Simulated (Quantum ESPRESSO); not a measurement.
# The valence band of KPF6 as photoemission sees it, part 2 of 3

What would valence photoemission of KPF6 look like, and what sets its shape?

Quantum ESPRESSO 7.5; DFT, LDA, plane waves, ultrasoft GBRV pseudopotentials, scalar-relativistic.

So far. Step 5 (The base run: bands): At this level the gap is 7.29 eV on the path. Step 6 (A coarser DOS mesh: self-consistent run): The run ends at a pressure of -2.11 GPa, with forces up to 0.058 eV/Å.

### 8. Projected DOS and spectra

projwfc.in reads:

```
&projwfc
  prefix = 'pes'
  outdir = './tmp'
  filpdos = 'pes'
  ngauss = 0
  degauss = 0.00735
  DeltaE = 0.05
  Emin = -27.26
  Emax = 14.74
/
```

Run with:

```
OMP_NUM_THREADS=1 mpirun -n 4 projwfc.x -nk 4 -in projwfc.in > projwfc.out
```

Wall time 1.6 s (4 MPI ranks of Intel Xeon Platinum 8375C at 2.90GHz (Ice Lake), shared host).

The DOS has structure finer than the step of the table below, so its rows give means over 2 eV, whole bins alone (the curve runs from -25.5 to 14.4 eV). Peaks (eV: height): total -21.3: 25.8, -20.3: 15.8, -8.9: 27.6, -1.6: 17.1; F 2p -3.3: 11.1, -1.6: 16.6, -1.0: 15.2, -0.4: 11.8; K 3p -8.9: 26.6; F 2s -23.5: 6.54, -21.3: 20.5, -20.3: 15.5; P 3p -21.3: 4.33, -5.1: 1.79, 13.4: 1.66, 13.9: 1.78.

Table of DOS by E, zero at the valence-band maximum; means over each step; 7 of 9 lines; values in states/eV/cell:

```
E (eV)   total    F 2p    K 3p     F 2s     P 3p     P 3s     K 4p
   -24    1.04  0.0696  3.4e-5    0.641   1.2e-4    0.195   0.0699
   -22    2.97  0.0611  3.2e-4     2.36    0.497        0   0.0344
   -20    2.03  0.0196  4.8e-4     1.98  0.00472   4.5e-4   0.0104
   -18       0       0       0        0        0        0        0
   -16       0       0       0        0        0        0        0
   -14       0       0       0        0        0        0        0
   -12       0       0       0        0        0        0        0
   -10   0.435  0.0173   0.405  0.00234   1.9e-4  0.00469  0.00559
    -8    3.56   0.587    2.52    0.208  0.00147    0.197   0.0315
    -6    2.56    1.92       0    0.229    0.356        0   0.0223
    -4    3.49    3.24       0   0.0495   0.0636   2.3e-4   0.0412
    -2    6.89    6.68       0   0.0284  0.00869   3.2e-5   0.0714
     0    4.06    4.04       0  0.00105   4.5e-4   1.3e-4  0.00386
     2       0       0       0        0        0        0        0
     4       0       0       0        0        0        0        0
     6  8.3e-5       0       0        0        0   1.2e-5        0
     8   0.237  0.0394       0   0.0419        0   0.0538   0.0246
    10    1.94   0.316       0    0.125   0.0595    0.382    0.127
    12    6.19   0.190       0    0.122    0.289    0.133    0.760
```

Simulated valence spectra by photon energy, shown to 13 eV, since a deeper line would dwarf them at some energies; the 100 % can be that line's tail at the edge; this run's widths, added to any smearing of the DOS itself: Gaussian 0.2 eV, Lorentzian 0.2 eV. The intensity by binding energy, zero at the valence-band maximum; values in % of the maximum within 13 eV:

| binding energy (eV) | 21.2 eV | 60 eV | 1253.6 eV | 1486.7 eV | 9251.7 eV |
| --- | --- | --- | --- | --- | --- |
| -1.0 | 2.06 | 2.07 | 0.316 | 0.288 | 0.220 |
| -0.5 | 5.38 | 5.39 | 0.754 | 0.676 | 0.387 |
| 0.0 | 49.9 | 49.9 | 6.55 | 5.81 | 2.45 |
| 0.5 | 59.9 | 59.9 | 7.87 | 6.97 | 2.96 |
| 1.0 | 92.4 | 92.4 | 12.1 | 10.8 | 4.59 |
| 1.5 | 84.2 | 84.2 | 11.3 | 10.1 | 5.02 |
| 2.0 | 32.8 | 32.8 | 4.82 | 4.37 | 3.60 |
| 2.5 | 40.2 | 40.4 | 6.15 | 5.62 | 4.71 |
| 3.0 | 42.6 | 42.7 | 6.12 | 5.52 | 3.71 |
| 3.5 | 67.0 | 67.0 | 9.16 | 8.18 | 4.50 |
| 4.0 | 12.2 | 12.3 | 2.00 | 1.84 | 1.72 |
| 4.5 | 5.84 | 5.95 | 1.81 | 1.78 | 3.22 |
| 5.0 | 41.3 | 42.1 | 16.5 | 16.6 | 34.3 |
| 5.5 | 41.9 | 42.5 | 15.1 | 15.1 | 29.9 |
| 6.0 | 4.29 | 4.46 | 1.77 | 1.77 | 3.41 |
| 6.5 | 1.45 | 1.67 | 0.946 | 0.955 | 1.83 |
| 7.0 | 0.847 | 1.31 | 1.19 | 1.21 | 2.51 |
| 7.5 | 0.841 | 3.00 | 3.66 | 3.83 | 9.87 |
| 8.0 | - | 18.1 | 21.6 | 22.9 | 66.9 |
| 8.5 | - | 6.08 | 18.8 | 19.0 | 27.9 |
| 9.0 | - | 11.2 | 76.9 | 76.9 | 77.6 |
| 9.5 | - | 1.09 | 5.21 | 5.22 | 5.79 |
| 10.0 | - | 0.480 | 1.56 | 1.57 | 1.96 |
| 10.5 | - | 0.320 | 0.797 | 0.805 | 1.12 |
| 11.0 | - | 0.245 | 0.509 | 0.516 | 0.794 |
| 11.5 | - | 0.201 | 0.371 | 0.378 | 0.644 |
| 12.0 | - | 0.172 | 0.296 | 0.304 | 0.569 |
| 12.5 | - | 0.151 | 0.254 | 0.262 | 0.537 |

Maxima picked by a test of local sharpness, so broad peaks and shoulders can be missing; peaks within 0.45 eV of a curve's cut are left out. Valence peaks, by row, the first 40 of 53 rows:

```
photon energy (eV)  binding energy (eV)  height (% of the maximum within 13 eV)  main shell  its share (%)
              21.2                5.384                                   46.68        F 2p          94.58
              21.2                5.084                                   47.56        F 2p          94.41
              21.2                3.484                                   67.71        F 2p          99.92
              21.2                2.784                                   49.89        F 2p          99.96
              21.2                1.534                                   86.04        F 2p          99.91
              21.2                1.084                                     100        F 2p          99.96
              21.2               0.3342                                   74.96        F 2p          99.99
                60                23.48                                   12.95        F 2s          69.63
                60                21.23                                   37.08        F 2s          87.45
                60                20.28                                   27.72        F 2s          97.15
                60                8.884                                   14.12        K 3p          73.78
                60                7.934                                   20.02        F 2p          80.21
                60                5.384                                   47.32        F 2p          93.38
                60                5.084                                   48.46        F 2p          92.72
                60                3.484                                   67.76        F 2p          99.85
                60                2.784                                   50.05        F 2p          99.63
                60                1.534                                   86.06        F 2p          99.87
                60                1.084                                     100        F 2p          99.95
                60               0.3342                                   74.97        F 2p          99.97
              1254                23.48                                   52.68        F 2s          85.32
              1254                21.23                                   165.3        F 2s          97.82
              1254                20.28                                   134.5        F 2s          99.79
              1254                8.884                                     100        K 3p          97.94
              1254                7.934                                   23.52        F 2s          52.06
              1254                5.384                                   17.12        F 2s          56.93
              1254                5.084                                   18.92        F 2s          60.36
              1254                3.484                                   9.252        F 2p          94.66
              1254                2.784                                   7.365        F 2p          87.65
              1254                1.534                                   11.61        F 2p          95.81
              1254                1.084                                   13.16        F 2p          98.28
              1254               0.3342                                   9.826        F 2p          98.73
              1487                23.48                                   57.02        F 2s          84.69
              1487                21.23                                   177.2        F 2s          98.05
              1487                20.28                                   144.5        F 2s           99.8
              1487                8.884                                     100        K 3p          97.83
              1487                7.934                                   24.93        F 2s          52.76
              1487                5.384                                   17.12        F 2s          61.17
              1487                5.084                                   19.03        F 2s          64.49
              1487                3.484                                   8.267        F 2p          93.62
              1487                2.784                                   6.679        F 2p          85.42
```

Spectra as before, but with a recipe of its own (widths, and in some runs the light), which changes peak heights and what is resolved: Gaussian 0.2 eV, Lorentzian 0.2 eV plus 0 times the binding energy, linear light, analyser at 30°, Fermi edge at 300 K; some photon energies differ too.

### 9. Another volume: self-consistent run

A changed volume shows how band widths and levels follow the bond length.

The cell differs from the one that the last finished run ended in (a 5.535 → 5.384 Å, b 5.535 → 5.384 Å, c 5.535 → 5.384 Å).

scf.in reads:

```
&control
  calculation = 'scf'
  prefix = 'pes'
  outdir = './tmp'
  pseudo_dir = './pp'
  tprnfor = .true.
  tstress = .true.
/
&system
  ibrav = 0
  nat = 8
  ntyp = 3
  ecutwfc = 40.0
  ecutrho = 200.0
  occupations = 'smearing'
  nbnd = 48
  smearing = 'fd'
  degauss = 0.00147
/
&electrons
  conv_thr = 4.8e-08
  mixing_beta = 0.5
  electron_maxstep = 120
/
ATOMIC_SPECIES
K 39.0983 k_lda_v1.4.uspp.F.UPF
P 30.9738 p_lda_v1.5.uspp.F.UPF
F 18.9984 f_lda_v1.4.uspp.F.UPF
CELL_PARAMETERS angstrom
 2.502844912 1.445018184 4.542014924
 -2.502844912 1.445018184 4.542014924
 0.000000000 -2.890036368 4.542014924
ATOMIC_POSITIONS crystal
K 0.500000000 0.500000000 0.500000000
P 0.000000000 0.000000000 0.000000000
F 0.081337980 0.637054720 0.081337980
F 0.081337980 0.081337980 0.637054720
F 0.637054720 0.081337980 0.081337980
F 0.362945280 0.918662020 0.918662020
F 0.918662020 0.918662020 0.362945280
F 0.918662020 0.362945280 0.918662020
K_POINTS automatic
6 6 6 0 0 0
```

Run with:

```
OMP_NUM_THREADS=1 mpirun -n 4 pw.x -nk 4 -in scf.in > scf.out
```

Elapsed: 21 s, on 4 MPI ranks; 83 s of CPU time.

This step gave:

- free energy: -4959.9138 eV
- Fermi energy: 4.518 eV
- pressure: 7.922 GPa
- gap on the k-mesh: 7.928 eV

The run ends at a pressure of 7.92 GPa, with forces up to 1.8 eV/Å.

### 10. Another volume: levels for the DOS

nscf.in reads:

```
&control
  calculation = 'nscf'
  prefix = 'pes'
  outdir = './tmp'
  pseudo_dir = './pp'
  verbosity = 'high'
/
&system
  ibrav = 0
  nat = 8
  ntyp = 3
  ecutwfc = 40.0
  ecutrho = 200.0
  occupations = 'smearing'
  nbnd = 48
  smearing = 'fd'
  degauss = 0.00147
/
&electrons
  conv_thr = 4.8e-08
  mixing_beta = 0.5
  electron_maxstep = 120
  diago_full_acc = .true.
/
ATOMIC_SPECIES
K 39.0983 k_lda_v1.4.uspp.F.UPF
P 30.9738 p_lda_v1.5.uspp.F.UPF
F 18.9984 f_lda_v1.4.uspp.F.UPF
CELL_PARAMETERS angstrom
 2.502844912 1.445018184 4.542014924
 -2.502844912 1.445018184 4.542014924
 0.000000000 -2.890036368 4.542014924
ATOMIC_POSITIONS crystal
K 0.500000000 0.500000000 0.500000000
P 0.000000000 0.000000000 0.000000000
F 0.081337980 0.637054720 0.081337980
F 0.081337980 0.081337980 0.637054720
F 0.637054720 0.081337980 0.081337980
F 0.362945280 0.918662020 0.918662020
F 0.918662020 0.918662020 0.362945280
F 0.918662020 0.362945280 0.918662020
K_POINTS automatic
10 10 10 0 0 0
```

Run with:

```
OMP_NUM_THREADS=1 mpirun -n 4 pw.x -nk 4 -in nscf.in > nscf.out
```

Run time: 2.1 min. Hardware: 4 MPI ranks.

This step gave:

```yaml
fermi_energy: 4.502 eV
```

### 11. Projected DOS and spectra

Changes to projwfc.in since step 8:

```diff
@@ -7,4 +7,4 @@
   DeltaE = 0.05
-  Emin = -27.26
-  Emax = 14.74
+  Emin = -25.5
+  Emax = 16.5
 /
```

Run with:

```
OMP_NUM_THREADS=1 mpirun -n 4 projwfc.x -nk 4 -in projwfc.in > projwfc.out
```

Wall time 2.6 s (4 MPI ranks); 10 s of CPU time.

Numbers from this step:

```
gap from the DOS mesh                          : 7.928 eV
share of occupied states in no projected shell : 0.0073 of the occupied states in the window
```

Maxima picked by a test of local sharpness, so broad peaks and shoulders can be missing; peaks within 0.45 eV of a curve's cut are left out. Valence peaks, by row, the first 40 of 45 rows:

| photon energy (eV) | binding energy (eV) | height (% of the maximum within 13 eV) | main shell | its share (%) |
| --- | --- | --- | --- | --- |
| 21.2 | 5.606 | 48.6 | F 2p | 96.72 |
| 21.2 | 3.906 | 66.64 | F 2p | 99.94 |
| 21.2 | 2.906 | 38.37 | F 2p | 99.95 |
| 21.2 | 1.406 | 100 | F 2p | 99.97 |
| 21.2 | 0.3065 | 74.42 | F 2p | 99.99 |
| 100 | 24.16 | 20.29 | F 2s | 75.13 |
| 100 | 21.66 | 63.34 | F 2s | 88.43 |
| 100 | 20.56 | 47.97 | F 2s | 98.23 |
| 100 | 8.856 | 51.04 | K 3p | 89.22 |
| 100 | 7.956 | 21.04 | F 2p | 68.64 |
| 100 | 5.606 | 52.91 | F 2p | 88.78 |
| 100 | 3.906 | 66.7 | F 2p | 99.74 |
| 100 | 2.906 | 38.69 | F 2p | 99.02 |
| 100 | 1.406 | 100 | F 2p | 99.86 |
| 100 | 0.3065 | 74.38 | F 2p | 99.94 |
| 1487 | 24.16 | 49.28 | F 2s | 81.21 |
| 1487 | 21.66 | 151.2 | F 2s | 97.23 |
| 1487 | 20.56 | 123.9 | F 2s | 99.82 |
| 1487 | 8.856 | 100 | K 3p | 97.35 |
| 1487 | 7.956 | 19.78 | F 2s | 49.47 |
| 1487 | 5.606 | 19.07 | F 2s | 56.08 |
| 1487 | 3.856 | 10.11 | F 2p | 95.83 |
| 1487 | 2.906 | 6.534 | F 2p | 85.38 |
| 1487 | 1.406 | 14.87 | F 2p | 97.82 |
| 1487 | 0.3065 | 10.93 | F 2p | 99.03 |
| 8048 | 24.16 | 116.5 | F 2s | 72.26 |
| 8048 | 21.66 | 312.5 | F 2s | 98.96 |
| 8048 | 20.56 | 260.5 | F 2s | 99.88 |
| 8048 | 8.856 | 100 | K 3p | 94.7 |
| 8048 | 7.956 | 38.73 | F 2s | 53.14 |
| 8048 | 5.556 | 26.48 | F 2s | 85.48 |
| 8048 | 3.906 | 4.749 | F 2p | 80.69 |
| 8048 | 2.856 | 4.214 | F 2p | 52.05 |
| 8048 | 1.456 | 6.463 | F 2p | 88.76 |
| 8048 | 0.3065 | 4.492 | F 2p | 95.32 |
| 9252 | 24.16 | 126.7 | F 2s | 71.5 |
| 9252 | 21.66 | 336.1 | F 2s | 99.03 |
| 9252 | 20.56 | 280.4 | F 2s | 99.89 |
| 9252 | 8.856 | 100 | K 3p | 94.25 |
| 9252 | 7.956 | 41.75 | F 2s | 53.07 |

Spectra as before, but with a recipe of its own (widths, and in some runs the light), which changes peak heights and what is resolved: Gaussian 0.2 eV, Lorentzian 0.1 eV plus 0 times the binding energy, unpolarised light, analyser at 60°, Fermi edge at 77 K; some photon energies differ too.

Side by side:

| quantity | this run | base run | difference |
| --- | --- | --- | --- |
| gap from the DOS mesh (eV) | 7.928 | 7.288 | 0.640 |

The two runs differ clearly in the gap from the DOS mesh: 7.93 eV against 7.29 eV.

### 12. Another volume: bands

bands.in reads:

```
&control
  calculation = 'bands'
  prefix = 'pes'
  outdir = './tmp'
  pseudo_dir = './pp'
  verbosity = 'high'
/
&system
  ibrav = 0
  nat = 8
  ntyp = 3
  ecutwfc = 40.0
  ecutrho = 200.0
  occupations = 'smearing'
  nbnd = 48
  smearing = 'fd'
  degauss = 0.00147
/
&electrons
  conv_thr = 4.8e-08
  mixing_beta = 0.5
  electron_maxstep = 120
  diago_full_acc = .true.
/
ATOMIC_SPECIES
K 39.0983 k_lda_v1.4.uspp.F.UPF
P 30.9738 p_lda_v1.5.uspp.F.UPF
F 18.9984 f_lda_v1.4.uspp.F.UPF
CELL_PARAMETERS angstrom
 2.502844912 1.445018184 4.542014924
 -2.502844912 1.445018184 4.542014924
 0.000000000 -2.890036368 4.542014924
ATOMIC_POSITIONS crystal
K 0.500000000 0.500000000 0.500000000
P 0.000000000 0.000000000 0.000000000
F 0.081337980 0.637054720 0.081337980
F 0.081337980 0.081337980 0.637054720
F 0.637054720 0.081337980 0.081337980
F 0.362945280 0.918662020 0.918662020
F 0.918662020 0.918662020 0.362945280
F 0.918662020 0.362945280 0.918662020
K_POINTS crystal
87
 0.00000000 0.00000000 0.00000000 1
 0.04166667 0.04166667 0.04166667 1
 0.08333333 0.08333333 0.08333333 1
 0.12500000 0.12500000 0.12500000 1
 0.16666667 0.16666667 0.16666667 1
 0.20833333 0.20833333 0.20833333 1
 ! [... 79 more points ...]
 0.04166667 0.00000000 0.04166667 1
 0.00000000 0.00000000 0.00000000 1
```

Run with:

```
OMP_NUM_THREADS=1 mpirun -n 4 pw.x -nk 4 -in bands.in > bands.out
```

It took 97 s on 4 MPI ranks.

This step gave:

| Item | Value |
| --- | --- |
| gap on the path | 7.928 eV |
| least direct gap on the path | 8.037 eV |

(Part 2 of 3 ends here.)

[Logs are printed without paths, hosts, clocks, repeated set-up lines and the standing remarks that a program may print on its own settings, such as how far it seeks lower states.]

[Hosts, paths, dates, database ids (printed as entryN), source tags and the programs' standing remarks are cut or masked in the printed files.]

[Maps of the electrostatic potential energy from the unnamed code leave out the sawtooth potential of an applied field or a dipole correction, so their vacuum need not be flat; work functions include it.]

[Peak lists hold at most the 14 tallest peaks of each spectrum; further lines can be left out.]
